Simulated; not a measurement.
# WSe2 (layers cut from the bulk crystal): the gap up the ladder of methods

Aim: the gap of WSe2 (layers cut from the bulk crystal) at several levels of theory on one structure, with the time that each takes.

Main program and level: unnamed code; density functionals, hybrids and G0W0, plane waves, PAW.

This is a report of a sequence of runs, with most program output left out.

## 1. The structure

The cell holds 9 atoms: 6 Se and 3 W. Cell: a = 3.234 Å, b = 3.234 Å, c = 54.800 Å, α = 90.0°, β = 90.0°, γ = 120.0°. It derives from WSe2. Regions: layer 1, 3 atoms (2 Se and 1 W); layer 2, 3 atoms (2 Se and 1 W); layer 3, 3 atoms (2 Se and 1 W). Vacuum lies along c.

The structure was relaxed with PBEsol-D3(BJ). At the settings of the band run the largest force is still 0.10 eV/Å. The runs that relaxed it are not among those shown. Spin-orbit coupling is left out unless a step names it. The Coulomb interaction is cut off across the vacuum.

## 2. PBEsol on the 6×6×1 mesh

The cheap functional maps the bands first; the places of the edges decide which points the dearer methods must see.

This step: DFT, PBEsol, plane waves, PAW; PAW set soft_1.

File input.yaml:

```yaml
crystal:
  lattice:
    - [3.2337893724, 0.0, 0.0]
    - [-1.6168946862, 2.800543747, 0.0]
    - [0.0, 0.0, 54.8]
  atoms:
    - { symbol: Se, position: [0.3333333333, 0.6666666667, 0.3559884775] }
    - { symbol: W, position: [0.6666666667, 0.3333333333, 0.3866714842] }
    - { symbol: Se, position: [0.3333333333, 0.6666666667, 0.4173668767] }
    - { symbol: Se, position: [0.6666666667, 0.3333333333, 0.4693430122] }
    - { symbol: W, position: [0.3333333333, 0.6666666667, 0.5] }
    - { symbol: Se, position: [0.6666666667, 0.3333333333, 0.5306569878] }
    - { symbol: Se, position: [0.3333333333, 0.6666666667, 0.5826331233] }
    - { symbol: W, position: [0.6666666667, 0.3333333333, 0.6133285158] }
    - { symbol: Se, position: [0.3333333333, 0.6666666667, 0.6440115225] }
  periodic: [true, true, false]
kpoints:
  mp_grid: { grid: [6, 6, 1] }
  band_path:
    path:
      - [0, 0, 0]
      - [0.5, 0, 0]
      - [0.3333333333333, 0.3333333333333, 0]
      - [0, 0, 0]
    npoints: 10
hamiltonian:
  xc: pbesol
  pseudopotentials: { kind: paw, paw: { folder: soft_1 }, xc_functional: pbe }
scf:
  occupations: { method: fermi_dirac, width: 0.02 }
  n_extra_bands: 7
output:
  eigenvalues: true
  forces: true
  stress: true
  write_density: true
  write_potential: true
  elf: true
  volumetric_format: npy
```

Started as:

```bash
> dft run input.yaml --threads 2 --pin off --max-ram 92160MiB --backend cuda --events-out ev --progress --plain --runs-dir out --devices 1 --max-vram 13GiB
```

It took 16 s on 1 × NVIDIA H100 80GB HBM3 (shared by 6 runs) with 2 threads of AMD EPYC 7R13 (Zen 3), shared host; peak memory 1.2 GiB.

This step gave:

```yaml
filled_bands: 69
gap: 0.9289 eV
valence_top_at: Γ
conduction_bottom_at: k = (0.167, 0.167, 0.000)
least_direct_gap: 1.716 eV
cell_height: 54.80 Å
thickness_between_outer_atoms: 15.78 Å
ionisation_potential_top_face: 4.763 eV
electron_affinity_top_face: 3.834 eV
```

The gap is indirect, with the least direct gap 0.79 eV higher.

## 3. PBEsol+SOC on the 6×6×1 mesh

Spin-orbit coupling can split or shift the edges; a non-collinear run measures by how much.

This step: DFT, PBEsol with spin-orbit coupling, plane waves, PAW; PAW set soft_1.

input.yaml: that of step 2 with these lines changed.

```diff
@@ -20,13 +20,16 @@
     path:
-      - [0, 0, 0]
-      - [0.5, 0, 0]
-      - [0.3333333333333, 0.3333333333333, 0]
-      - [0, 0, 0]
-    npoints: 10
+      - [0.0, 0.0, 0.0]
+      - [0.5, 0.0, 0.0]
+      - [0.3333333333, 0.3333333333, 0.0]
+      - [0.1666666667, 0.1666666667, 0.0]
+    npoints: 1
 hamiltonian:
   xc: pbesol
-  pseudopotentials: { kind: paw, paw: { folder: soft_1 }, xc_functional: pbe }
+  pseudopotentials: { kind: paw_fr, paw: { folder: soft_1 }, xc_functional: pbe }
 scf:
   occupations: { method: fermi_dirac, width: 0.02 }
-  n_extra_bands: 7
+  n_extra_bands: 14
+magnetization:
+  noncollinear: true
+  spin_orbit: true
 output:
@@ -35,5 +38 @@
   stress: true
-  write_density: true
-  write_potential: true
-  elf: true
-  volumetric_format: npy
```

It took 14 s on 1 × NVIDIA H100 80GB HBM3 (shared by 6 runs) with 2 threads; peak memory 1.3 GiB.

This step gave:

```yaml
gap: 0.8588 eV
valence_top_at: Γ
conduction_bottom_at: k = (0.167, 0.167, 0.000)
least_direct_gap: 1.453 eV
cell_height: 54.80 Å
thickness_between_outer_atoms: 15.78 Å
ionisation_potential_top_face: 4.697 eV
electron_affinity_top_face: 3.838 eV
```

The gap stands −0.07 eV against PBEsol.

## 4. HSE06 on the 6×6×1 mesh

HSE06 mixes in a quarter of exact exchange at short range. Exchange couples all pairs of k points, which makes a full band path dear, so levels are read on the mesh and at chosen points.

This step: DFT, HSE06, plane waves, PAW; PAW set soft_1.

input.yaml: that of step 3 with these lines changed.

```diff
@@ -26,13 +26,12 @@
 hamiltonian:
-  xc: pbesol
-  pseudopotentials: { kind: paw_fr, paw: { folder: soft_1 }, xc_functional: pbe }
+  xc: hse06
+  pseudopotentials: { kind: paw, paw: { folder: soft_1 } }
 scf:
-  occupations: { method: fermi_dirac, width: 0.02 }
-  n_extra_bands: 14
-magnetization:
-  noncollinear: true
-  spin_orbit: true
+  occupations: { method: fixed }
+  n_extra_bands: 7
 output:
   eigenvalues: true
-  forces: true
-  stress: true
+  write_density: true
+  write_potential: true
+  elf: true
+  volumetric_format: npy
```

Wall time 72 s (1 × NVIDIA H100 80GB HBM3 (shared by 6 runs) with 2 threads); peak memory 2.2 GiB; 1.8 min of CPU time.

This step gave:

```yaml
gap: 1.422 eV
valence_top_at: Γ
conduction_bottom_at: k = (0.167, 0.167, 0.000)
least_direct_gap: 2.212 eV
ionisation_potential_top_face: 5.054 eV
electron_affinity_top_face: 3.632 eV
```

The gap stands +0.49 eV against PBEsol.

## 5. G0W0@PBEsol, 6×6×1 mesh, 660 empty bands, screening to 70 eV, PAW set soft_1 files

Now the one-shot GW correction: screening in the RPA, then the self-energy of the levels asked for. This step takes PAW set soft_1 files.

This step: G0W0 on PBEsol, plane waves, PAW; PAW set soft_1.

input.yaml: that of step 4 with these lines changed.

```diff
@@ -18,20 +18,13 @@
   mp_grid: { grid: [6, 6, 1] }
-  band_path:
-    path:
-      - [0.0, 0.0, 0.0]
-      - [0.5, 0.0, 0.0]
-      - [0.3333333333, 0.3333333333, 0.0]
-      - [0.1666666667, 0.1666666667, 0.0]
-    npoints: 1
 hamiltonian:
-  xc: hse06
-  pseudopotentials: { kind: paw, paw: { folder: soft_1 } }
+  xc: pbesol
+  pseudopotentials: { kind: paw, paw: { folder: soft_1 }, xc_functional: pbe }
 scf:
   occupations: { method: fixed }
-  n_extra_bands: 7
-output:
-  eigenvalues: true
-  write_density: true
-  write_potential: true
-  elf: true
-  volumetric_format: npy
+  convergence: { dr2_threshold: 1.0e-10 }
+gw:
+  n_empty_bands: 660
+  ecut_chi: 70.0
+  qp_bands: [v3, c3]
+  qp_kpoints: band_edges
+  screening: { model: contour_deformation }
```

It took 98 s on 1 × NVIDIA H100 80GB HBM3 (shared by 6 runs) with 2 threads; peak memory 2.7 GiB; 2.4 min of CPU time.

Numbers from this step:

```
bands summed                                 : 729
plane waves in the screening matrix          : 639
G0W0 gap on the mesh                         : 1.261 eV
k of the valence top                         : 0, 0, 0
k of the conduction bottom                   : 0.1667, 0.1667, 0
starting gap on the mesh                     : 0.9289 eV
least direct G0W0 gap on the computed points : 2.223 eV
```

The gap on the mesh goes from 0.93 eV to 1.26 eV, a correction of +0.33 eV. Between the two edge states, bare exchange in place of the xc potential would open the gap by 4.30 eV, and correlation takes back 3.96 eV.

## 6. All levels together

Times are wall times on 1 × NVIDIA H100 80GB HBM3 (shared by 6 runs) with 2 threads of AMD EPYC 7R13 (Zen 3), shared host, good to a factor of about two. G0W0 rows are gaps on the mesh, lowered by the amount that the mesh misses the start's edges, a rough step that assumes the same correction there, and left as they are where G0W0 moved an edge. Each GW time includes its own self-consistent start, and the row with a band path holds that path's cost.

| level | mesh | empty bands, cutoff | gap (eV) | least direct gap (eV) | time |
| --- | --- | --- | --- | --- | --- |
| PBEsol | 6×6×1 | - | 0.93 | 1.72 | 16 s |
| PBEsol+SOC | 6×6×1 | - | 0.86 | 1.45 | 14 s |
| HSE06 | 6×6×1 | - | 1.42 | 2.21 | 72 s |
| G0W0@PBEsol | 6×6×1 | 660, 70 eV | 1.26 | - | 98 s |

## 7. Outcome

```
PBEsol           : 0.93 eV
PBEsol+SOC       : 0.86 eV
HSE06            : 1.42 eV
G0W0@PBEsol      : 1.26 eV (729 bands)
how G0W0 is read : gap on the mesh, lowered by the amount that the mesh misses the start's edges, a rough step that assumes the same correction there
known limits     : not at the basis limit; coarse mesh for a sheet; no spin-orbit coupling
```

In words: The lowest rung within 0.25 eV of G0W0@PBEsol is HSE06 (1.42 eV). Of the functionals, HSE06 lies nearest G0W0@PBEsol (+0.16 eV). Spin-orbit coupling changes the PBEsol gap by −0.07 eV; only rows marked SOC hold it. Bands and cutoff are finite, so the gap is not at the basis limit. The miss can reach some tenths of an eV and take either sign; the mesh is an error of its own. The mesh in the plane is coarse for a sheet; gap and any exciton binding can still move on denser ones.

[Paths, hosts, dates, memory and timing lines, banners, echoed tables and standing remarks are left out of the program output.]

[Logs are printed without paths, hosts, clocks, repeated set-up lines and the standing remarks that a program may print on its own settings, such as how far it seeks lower states.]

[Runs of the session that timed out or met a known fault of the program may be left out.]

[Cells called generated may have been cut or substituted from an entry of the Crystallography Open Database or the Materials Project.]

[Hosts, paths, dates, database ids (printed as entryN), source tags and the programs' standing remarks are cut or masked in the printed files.]
